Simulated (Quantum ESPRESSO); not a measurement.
# BP (F-43m): what a setting does to the phonons, part 2 of 8

Which settings are enough for the phonons of BP (F-43m)?

Quantum ESPRESSO 7.5; DFT LDA, scalar-relativistic, plane waves, PseudoDojo norm-conserving pseudopotentials.

So far. Step 2 (A first look): A gap of 1.3 eV opens on this mesh, so the crystal is taken as an insulator; the start stands at -5.5 GPa. Step 4 (Self-consistent run for the response): The cell stands at -0.014 GPa, close enough for phonons. The relaxed cell has a = 4.487 Å (conventional setting).

### Step 5. Linear response at Γ

At q = 0 one unit cell holds all displacements; symmetry groups them into irreducible representations that are solved one by one. The response to a field gives ε∞ and the Born charges, which polar modes need.

ph.in reads:

```
phonons
&INPUTPH
  prefix = 'x'
  outdir = './tmp'
  fildyn = 'g.dyn'
  tr2_ph = 1.0d-18
  epsil  = .true.
/
0.000000000000 0.000000000000 0.000000000000
```

Run with:

```bash
$ OMP_NUM_THREADS=1 mpirun -n 4 ph.x -nk 4 -in ph.in > ph.out
```

What it wrote:

```text
[banners, grids, parts of the stress and lines that vanish by symmetry left out]
[banner, memory and clock lines left out]
Program PHONON v.7.5

     ./tmp/x.save/

     IMPORTANT: XC functional enforced from input :
     Exchange-correlation= PW
                           (   1   4   0   0   0   0   0)
     Any further DFT definition will be discarded
     Please, verify this is what you really want

     G-vector sticks info

     Reading collected, re-writing distributed wavefunctions in ./tmp/

     Number and degeneracy of irreps per q-point
       N         xq(1)         xq(2)         xq(3)   N irreps
       1   0.000000000   0.000000000   0.000000000       2
        3   3

     Calculation of q =    0.0000000   0.0000000   0.0000000

     phonons

     bravais-lattice index     =            2
     lattice parameter (alat)  =       8.4788  a.u.
     unit-cell volume          =     152.3880 (a.u.)^3
     number of atoms/cell      =            2
     number of atomic types    =            2
     kinetic-energy cut-off    =      76.0000  Ry
     charge density cut-off    =     304.0000  Ry
     convergence threshold     =      1.0E-18
     beta                      =       0.7000
     number of iterations used =            4
     Exchange-correlation= PW
                           (   1   4   0   0   0   0   0)

     celldm(1)=    8.47885  celldm(2)=    0.00000  celldm(3)=    0.00000
     celldm(4)=    0.00000  celldm(5)=    0.00000  celldm(6)=    0.00000

     crystal axes: (cart. coord. in units of alat)
               a(1) = ( -0.5000  0.0000  0.5000 )
               a(2) = (  0.0000  0.5000  0.5000 )
               a(3) = ( -0.5000  0.5000  0.0000 )

     reciprocal axes: (cart. coord. in units 2 pi/alat)
               b(1) = ( -1.0000 -1.0000  1.0000 )
               b(2) = (  1.0000  1.0000  1.0000 )
               b(3) = ( -1.0000  1.0000 -1.0000 )

     Atoms inside the unit cell:

     Cartesian axes

     site n.  atom      mass           positions (alat units)
        1  B      10.8100   tau(    1) = (    0.00000    0.00000    0.00000  )
        2  P      30.9738   tau(    2) = (   -0.25000    0.25000    0.25000  )

     Computing dynamical matrix for
                    q = (   0.0000000   0.0000000   0.0000000 )

     25 Sym.Ops. (with q -> -q+G )

     G cutoff =  553.5892  (  13635 G-vectors)     FFT grid: ( 36, 36, 36)
     number of k points=    72
                       cart. coord. in units 2pi/alat
        k(    1) = (   0.0000000   0.0000000   0.0000000), wk =   0.0011574
        k(    2) = (  -0.0833333   0.0833333  -0.0833333), wk =   0.0092593
        k(    3) = (  -0.1666667   0.1666667  -0.1666667), wk =   0.0092593
        [... further k-points left out ...]

     PseudoPot. # 1 for B  read from file:
     ./pseudo/B.upf
     Pseudo is Norm-conserving + core correction, Zval =  3.0
     Using radial grid of 1498 points,  4 beta functions with:
                l(1) =   0
                l(2) =   0
                l(3) =   1
                l(4) =   1

     PseudoPot. # 2 for P  read from file:
     ./pseudo/P.upf
     Pseudo is Norm-conserving + core correction, Zval =  5.0
     Using radial grid of 1298 points,  6 beta functions with:
                l(1) =   0
                l(2) =   0
                l(3) =   1
                l(4) =   1
                l(5) =   2
                l(6) =   2

     Mode symmetry, T_d (-43m)  point group:

     Electric field:
     Dielectric constant
     Born effective charges as d Force / d E

     Atomic displacements:
     There are    2 irreducible representations

     Representation     1      3 modes -  To be done

     Representation     2      3 modes -  To be done

     Alpha used in Ewald sum =   2.8000

     Electric Fields Calculation

      iter #   1   av.it.:   6.4
      thresh= 1.000E-02 alpha_mix =  0.700 |ddv_scf|^2 =  5.778E-08

      iter #   2   av.it.:  11.7
      thresh= 2.404E-05 alpha_mix =  0.700 |ddv_scf|^2 =  1.067E-09

      iter #   3   av.it.:  11.8
      thresh= 3.267E-06 alpha_mix =  0.700 |ddv_scf|^2 =  2.418E-11

      iter #   4   av.it.:  12.0
      thresh= 4.917E-07 alpha_mix =  0.700 |ddv_scf|^2 =  1.181E-13

      iter #   5   av.it.:  11.3
      thresh= 3.437E-08 alpha_mix =  0.700 |ddv_scf|^2 =  5.801E-15

      iter #   6   av.it.:  11.4
      thresh= 7.617E-09 alpha_mix =  0.700 |ddv_scf|^2 =  2.398E-17

      iter #   7   av.it.:  11.6
      thresh= 4.897E-10 alpha_mix =  0.700 |ddv_scf|^2 =  5.330E-19

     End of electric fields calculation

          Dielectric constant in cartesian axis

          (       9.159320760       0.000000000       0.000000000 )
          (       0.000000000       9.159320760       0.000000000 )
          (       0.000000000       0.000000000       9.159320760 )

          Effective charges (d Force / dE) in cartesian axis without acoustic sum rule applied (asr)

           atom    1  B     Mean Z*:       -0.64571
      Ex  (       -0.64571        0.00000        0.00000 )
      Ey  (        0.00000       -0.64571        0.00000 )
      Ez  (        0.00000        0.00000       -0.64571 )
           atom    2  P     Mean Z*:        0.64207
      Ex  (        0.64207        0.00000        0.00000 )
      Ey  (        0.00000        0.64207        0.00000 )
      Ez  (        0.00000        0.00000        0.64207 )

          Effective charges Sum: Mean:       -0.00364
             -0.00364        0.00000        0.00000
              0.00000       -0.00364        0.00000
              0.00000        0.00000       -0.00364

          Effective charges (d Force / dE) in cartesian axis with asr applied:
           atom    1  B     Mean Z*:       -0.64389
      E*x (       -0.64389       -0.00000       -0.00000 )
      E*y (        0.00000       -0.64389       -0.00000 )
      E*z (       -0.00000       -0.00000       -0.64389 )
           atom    2  P     Mean Z*:        0.64389
      E*x (        0.64389        0.00000        0.00000 )
      E*y (       -0.00000        0.64389        0.00000 )
      E*z (        0.00000        0.00000        0.64389 )

     Representation #   1 modes #   1   2   3

     Self-consistent Calculation

      iter #   1   av.it.:   6.6
      thresh= 1.000E-02 alpha_mix =  0.700 |ddv_scf|^2 =  4.139E-08

      iter #   2   av.it.:  11.8
      thresh= 2.034E-05 alpha_mix =  0.700 |ddv_scf|^2 =  9.435E-10

      iter #   3   av.it.:  11.7
      thresh= 3.072E-06 alpha_mix =  0.700 |ddv_scf|^2 =  6.046E-11

      iter #   4   av.it.:  11.4
      thresh= 7.776E-07 alpha_mix =  0.700 |ddv_scf|^2 =  1.530E-13

      iter #   5   av.it.:  11.5
      thresh= 3.911E-08 alpha_mix =  0.700 |ddv_scf|^2 =  5.700E-15

      iter #   6   av.it.:  11.9
      thresh= 7.550E-09 alpha_mix =  0.700 |ddv_scf|^2 =  1.403E-17

      iter #   7   av.it.:  11.8
      thresh= 3.746E-10 alpha_mix =  0.700 |ddv_scf|^2 =  5.880E-19

     End of self-consistent calculation

     Convergence has been achieved

     Representation #   2 modes #   4   5   6

     Self-consistent Calculation

      iter #   1   av.it.:   7.0
      thresh= 1.000E-02 alpha_mix =  0.700 |ddv_scf|^2 =  4.173E-08

      iter #   2   av.it.:  12.1
      thresh= 2.043E-05 alpha_mix =  0.700 |ddv_scf|^2 =  1.652E-10

      iter #   3   av.it.:  12.0
      thresh= 1.285E-06 alpha_mix =  0.700 |ddv_scf|^2 =  1.002E-11

      iter #   4   av.it.:  12.1
      thresh= 3.166E-07 alpha_mix =  0.700 |ddv_scf|^2 =  6.793E-14

      iter #   5   av.it.:  12.0
      thresh= 2.606E-08 alpha_mix =  0.700 |ddv_scf|^2 =  1.672E-15

      iter #   6   av.it.:  12.1
      thresh= 4.089E-09 alpha_mix =  0.700 |ddv_scf|^2 =  7.057E-18

      iter #   7   av.it.:  11.9
      thresh= 2.657E-10 alpha_mix =  0.700 |ddv_scf|^2 =  2.752E-19

     End of self-consistent calculation

     Convergence has been achieved

     Number of q in the star =    1
     List of q in the star:
          1   0.000000000   0.000000000   0.000000000

          Dielectric constant in cartesian axis

          (       9.159320760       0.000000000       0.000000000 )
          (       0.000000000       9.159320760       0.000000000 )
          (       0.000000000       0.000000000       9.159320760 )

          Effective charges (d Force / dE) in cartesian axis without acoustic sum rule applied (asr)

           atom    1  B     Mean Z*:       -0.64571
      Ex  (       -0.64571        0.00000        0.00000 )
      Ey  (        0.00000       -0.64571        0.00000 )
      Ez  (        0.00000        0.00000       -0.64571 )
           atom    2  P     Mean Z*:        0.64207
      Ex  (        0.64207        0.00000        0.00000 )
      Ey  (        0.00000        0.64207        0.00000 )
      Ez  (        0.00000        0.00000        0.64207 )

          Effective charges Sum: Mean:       -0.00364
             -0.00364        0.00000        0.00000
              0.00000       -0.00364        0.00000
              0.00000        0.00000       -0.00364

          Effective charges (d Force / dE) in cartesian axis with asr applied:
           atom    1  B     Mean Z*:       -0.64389
      E*x (       -0.64389       -0.00000       -0.00000 )
      E*y (        0.00000       -0.64389       -0.00000 )
      E*z (       -0.00000       -0.00000       -0.64389 )
           atom    2  P     Mean Z*:        0.64389
      E*x (        0.64389        0.00000        0.00000 )
      E*y (       -0.00000        0.64389        0.00000 )
      E*z (        0.00000        0.00000        0.64389 )

     Diagonalizing the dynamical matrix

     q = (    0.000000000   0.000000000   0.000000000 )

 **************************************************************************
     freq (    1) =      -0.015733 [THz] =      -0.524809 [cm-1]
     freq (    2) =      -0.015733 [THz] =      -0.524809 [cm-1]
     freq (    3) =      -0.015733 [THz] =      -0.524809 [cm-1]
     freq (    4) =      24.623570 [THz] =     821.353891 [cm-1]
     freq (    5) =      24.623570 [THz] =     821.353891 [cm-1]
     freq (    6) =      24.623570 [THz] =     821.353891 [cm-1]
 **************************************************************************

     Mode symmetry, T_d (-43m)  point group:

     freq (   1-   3) =         -0.5  [cm-1]   --> T_2  G_15 P_4   I+R
     freq (   4-   6) =        821.4  [cm-1]   --> T_2  G_15 P_4   I+R
```

It took 1.8 min on 4 MPI ranks of Arm Neoverse N1, shared host; 7 min of CPU time.

This step gave:

- miss of the charge sum rule: 0.003640 e
- largest acoustic frequency at the zone centre before the sum rule: -0.52 cm⁻¹
- highest optical zone-centre mode (no LO-TO term): 821.4 cm⁻¹
- lowest optical zone-centre mode: 821.4 cm⁻¹
- mean high-frequency dielectric constant: 9.159
- largest Born charge in size (third of the trace): 0.6457 e

Born charge (rows field, columns displacement), before the sum rule (e), principal values of the symmetric part by kind of site:

```csv
atom,atoms with these values,low,middle,high,mean
B1,1,-0.6457,-0.6457,-0.6457,-0.6457
P2,1,0.6421,0.6421,0.6421,0.6421
```

In full for B1:

```
-0.6457  0.0000  0.0000
 0.0000 -0.6457  0.0000
 0.0000  0.0000 -0.6457
```

High-frequency dielectric tensor:

```
9.16 0.00 0.00
0.00 9.16 0.00
0.00 0.00 9.16
```

The acoustic modes at Γ come out as far as 0.5 cm⁻¹ from zero, where they should vanish, a small numerical error; the Born charges miss their sum rule by 0.0036 e, which is good.

### Step 6. Zone-centre analysis

A rigid shift of the crystal must cost nothing, but grids and finite bases break this; the acoustic sum rule is imposed before the matrix is diagonalised again. With Born charges the intensities follow, and the static dielectric tensor.

dynmat.in reads:

```
&INPUT
  fildyn = 'g.dyn'
  asr    = 'simple'
  fileig = 'dynmat.eig'
  lperm  = .true.
/
```

Run with:

```bash
$ dynmat.x -in dynmat.in > dynmat.out
```

What it wrote:

```text
[banner, memory and clock lines left out]
Program DYNMAT v.7.5

     Reading Dynamical Matrix from file g.dyn
     ...Force constants read
     ...epsilon and Z* read
     A direction for q was not specified:TO-LO splitting will be absent

     Polarizability (A^3 units)
     multiply by 0.268834 for Clausius-Mossotti correction
        14.662170    0.000000    0.000000
         0.000000   14.662170    0.000000
         0.000000    0.000000   14.662170

     IR activities are in (D/A)^2/amu units

# mode   [cm-1]    [THz]      IR
    1      0.00    0.0000    0.0000
    2      0.00    0.0000    0.0000
    3      0.00    0.0000    0.0000
    4    821.35   24.6236    1.1937
    5    821.35   24.6236    1.1937
    6    821.35   24.6236    1.1937

Electronic dielectric permittivity tensor (relative, adimensional)
         9.159321    0.000000    0.000000
         0.000000    9.159321    0.000000
         0.000000    0.000000    9.159321

 ... with zone-center polar mode contributions
         9.326437    0.000000    0.000000
         0.000000    9.326437    0.000000
         0.000000    0.000000    9.326437
```

Wall time 0.48 s (1 thread).

Numbers from this step:

| Quantity | Value |
| --- | --- |
| mean static dielectric constant | 9.326 |

Unit eigenvectors of the mass-weighted matrix after the sum rule; no LO-TO term. Modes at Γ, with each element's share of the kinetic energy:

```csv
mode,frequency (cm⁻¹),symmetry,B %,P %
1,0.0,acoustic,26,74
2,0.0,acoustic,26,74
3,0.0,acoustic,26,74
4,821.4,T2,74,26
5,821.4,T2,74,26
6,821.4,T2,74,26
```

Displacements in mode 5 (821.4 cm⁻¹), the largest set to 1:
```
B1   0.00  0.00  1.00
P2   0.00  0.00 -0.35
```

Degenerate modes summed, no LO-TO term. Lines of the infrared spectrum (strongest = 100):

```csv
position (cm⁻¹),lines merged,label,"IR intensity, relative"
821,3,T2,100
```

Static dielectric tensor (ions relaxed, fixed cell):

```
9.33 0.00 0.00
0.00 9.33 0.00
0.00 0.00 9.33
```

The rule moves no optical mode by more than 0.1 cm⁻¹.

### Step 7. The LO-TO splitting (1 0 0)

A longitudinal polar mode sets up a macroscopic field that stiffens it; the term hangs on the direction from which q goes to zero.

dynmat.in reads:

```
&INPUT
  fildyn = 'g.dyn'
  asr    = 'simple'
  fileig = 'dynmat.eig'
  q(1)   = 1.0
  q(2)   = 0.0
  q(3)   = 0.0
/
```

Run with:

```bash
$ dynmat.x -in dynmat.in > dynmat.out
```

What it wrote:

```text
[banner, memory and clock lines left out]
Program DYNMAT v.7.5

     Reading Dynamical Matrix from file g.dyn
     ...Force constants read
     ...epsilon and Z* read

     Polarizability (A^3 units)
     multiply by 0.268834 for Clausius-Mossotti correction
        14.662170    0.000000    0.000000
         0.000000   14.662170    0.000000
         0.000000    0.000000   14.662170

     IR activities are in (D/A)^2/amu units

# mode   [cm-1]    [THz]      IR
    1      0.00    0.0000    0.0000
    2      0.00    0.0000    0.0000
    3      0.00    0.0000    0.0000
    4    821.35   24.6236    1.1937
    5    821.35   24.6236    1.1937
    6    828.81   24.8472    1.1937
```

Run time: 0.48 s. Hardware: 1 thread.

Numbers from this step:

* highest mode moved by the LO-TO term: 828.8 cm⁻¹

Zone-centre frequencies as printed; negative means imaginary. Modes:

```csv
mode,frequency (cm⁻¹)
1,0
2,0
3,0
4,821.4
5,821.4
6,828.8
```

The field moves one mode, from 821 to 829 cm⁻¹; the others stay.

### Step 8. Self-consistent run for the response, cutoff 27 Ry

Energy, stress and frequencies converge at unlike rates, so the cutoff is scanned on the frequencies themselves.

scf.in reads:

```
&CONTROL
  calculation = 'scf'
  prefix      = 'x'
  outdir      = './tmp'
  pseudo_dir  = './pseudo'
  tprnfor     = .true.
  tstress     = .true.
/
&SYSTEM
  ibrav       = 2
  celldm(1)   = 8.47884898
  nat         = 2
  ntyp        = 2
  ecutwfc     = 27.0
  occupations = 'fixed'
  nbnd        = 6
/
&ELECTRONS
  conv_thr         = 1.0d-12
  mixing_beta      = 0.7
  electron_maxstep = 100
/
ATOMIC_SPECIES
 B      10.8100  B.upf
 P      30.9738  P.upf
ATOMIC_POSITIONS crystal
 B      0.000000000   0.000000000   0.000000000
 P      0.250000000   0.250000000   0.250000000
K_POINTS automatic
 12 12 12 0 0 0
```

Run with:

```bash
$ OMP_NUM_THREADS=1 mpirun -n 4 pw.x -nk 4 -in scf.in > scf.out
```

What it wrote:

```text
[banners, grids, parts of the stress and lines that vanish by symmetry left out]
[banner, memory and clock lines left out]
Program PWSCF v.7.5

[...]
kinetic-energy cutoff     =      27.0000  Ry
     charge density cutoff     =     108.0000  Ry
     scf convergence threshold =      1.0E-12
[...]
Exchange-correlation= SLA  PW   NOGX NOGC
                           (   1   4   0   0   0   0   0)
[...]
24 Sym. Ops. (no inversion) found
[...]
number of k points=    72
[...]
c_bands:  1 eigenvalues not converged
[...]
End of self-consistent calculation
[...]
highest occupied, lowest unoccupied level (ev):     9.6154   10.6746
!    total energy              =     -19.85132213 Ry
[...]
convergence has been achieved in  10 iterations
[...]
atom    1 type  1   force =    -0.00000000    0.00000000    0.00000000
     atom    2 type  2   force =     0.00000000    0.00000000    0.00000000
     Total force =     0.000000     Total SCF correction =     0.000000
[...]
total   stress  (Ry/bohr**3)                   (kbar)     P=      -50.02
[...]
XML data file, charge density, pseudopotentials, collected wavefunctions
```

Run time: 1.8 s. Hardware: 4 MPI ranks; 6.8 s of CPU time.

### Step 9. Linear response at Γ, cutoff 27 Ry

It starts from a fresh copy of the ground state of step 8.

Edit ph.in of step 5 so:

```diff
@@ -4,3 +4,3 @@
   outdir = './tmp'
-  fildyn = 'g.dyn'
+  fildyn = 's.dyn'
   tr2_ph = 1.0d-18
```

Run with:

```bash
$ OMP_NUM_THREADS=1 mpirun -n 4 ph.x -nk 4 -in ph.in > ph.out
```

What it wrote:

```text
[banners, grids, parts of the stress and lines that vanish by symmetry left out]
[banner, memory and clock lines left out]
Program PHONON v.7.5

[...]
Exchange-correlation= PW
                           (   1   4   0   0   0   0   0)
[...]
kinetic-energy cut-off    =      27.0000  Ry
     charge density cut-off    =     108.0000  Ry
     convergence threshold     =      1.0E-18
[...]
Exchange-correlation= PW
                           (   1   4   0   0   0   0   0)
[...]
q = (   0.0000000   0.0000000   0.0000000 )
     25 Sym.Ops. (with q -> -q+G )
     G cutoff =  196.6699  (   2891 G-vectors)     FFT grid: ( 20, 20, 20)
     number of k points=    72
[...]
Mode symmetry, T_d (-43m)  point group:
[...]
Dielectric constant
[...]
End of electric fields calculation
          Dielectric constant in cartesian axis
          (       9.307097004      -0.000000000       0.000000000 )
[...]
Ey  (        0.00000       -0.55351        0.00000 )
      Ez  (        0.00000        0.00000       -0.55351 )
           atom    2  P     Mean Z*:        0.54575
      Ex  (        0.54575        0.00000       -0.00000 )
      Ey  (        0.00000        0.54575       -0.00000 )
      Ez  (        0.00000       -0.00000        0.54575 )
          Effective charges Sum: Mean:       -0.00775
[...]
Effective charges (d Force / dE) in cartesian axis with asr applied:
           atom    1  B     Mean Z*:       -0.54963
[...]
atom    2  P     Mean Z*:        0.54963
[...]
q = (    0.000000000   0.000000000   0.000000000 )
[...]
freq (    1) =      -0.020725 [THz] =      -0.691311 [cm-1]
     freq (    2) =      -0.020725 [THz] =      -0.691311 [cm-1]
     freq (    3) =      -0.020725 [THz] =      -0.691311 [cm-1]
     freq (    4) =      24.643320 [THz] =     822.012682 [cm-1]
     freq (    5) =      24.643320 [THz] =     822.012682 [cm-1]
     freq (    6) =      24.643320 [THz] =     822.012682 [cm-1]
[...]
Mode symmetry, T_d (-43m)  point group:
     freq (   1-   3) =         -0.7  [cm-1]   --> T_2  G_15 P_4   I+R
     freq (   4-   6) =        822.0  [cm-1]   --> T_2  G_15 P_4   I+R
```

It took 12 s on 4 MPI ranks; 47 s of CPU time.

### Step 10. Ground state, cutoff 38 Ry

Edit scf.in of step 8 so:

```diff
@@ -13,3 +13,3 @@
   ntyp        = 2
-  ecutwfc     = 27.0
+  ecutwfc     = 38.0
   occupations = 'fixed'
```

Run with:

```bash
$ OMP_NUM_THREADS=1 mpirun -n 4 pw.x -nk 4 -in scf.in > scf.out
```

What it wrote:

```text
[banners, grids, parts of the stress and lines that vanish by symmetry left out]
[banner, memory and clock lines left out]
Program PWSCF v.7.5

[...]
kinetic-energy cutoff     =      38.0000  Ry
     charge density cutoff     =     152.0000  Ry
     scf convergence threshold =      1.0E-12
[...]
Exchange-correlation= SLA  PW   NOGX NOGC
                           (   1   4   0   0   0   0   0)
[...]
24 Sym. Ops. (no inversion) found
[...]
number of k points=    72
[...]
c_bands:  1 eigenvalues not converged
[...]
End of self-consistent calculation
[...]
highest occupied, lowest unoccupied level (ev):     9.5208   10.6474
!    total energy              =     -19.87952777 Ry
[...]
convergence has been achieved in  10 iterations
[...]
atom    1 type  1   force =     0.00000000   -0.00000000    0.00000000
     atom    2 type  2   force =     0.00000000    0.00000000   -0.00000000
     Total force =     0.000000     Total SCF correction =     0.000000
[...]
total   stress  (Ry/bohr**3)                   (kbar)     P=      -23.59
[...]
XML data file, charge density, pseudopotentials, collected wavefunctions
```

The job ended after 3.1 s (4 MPI ranks).

(Continued in part 3 of 8.)

[Host names and launcher messages were left out of these logs when they were recorded.]

[Logs are printed without paths, hosts, clocks, repeated set-up lines and the standing remarks that a program may print on its own settings, such as how far it seeks lower states.]

[Hosts, paths, dates, database ids (printed as entryN), source tags and the programs' standing remarks are cut or masked in the printed files.]
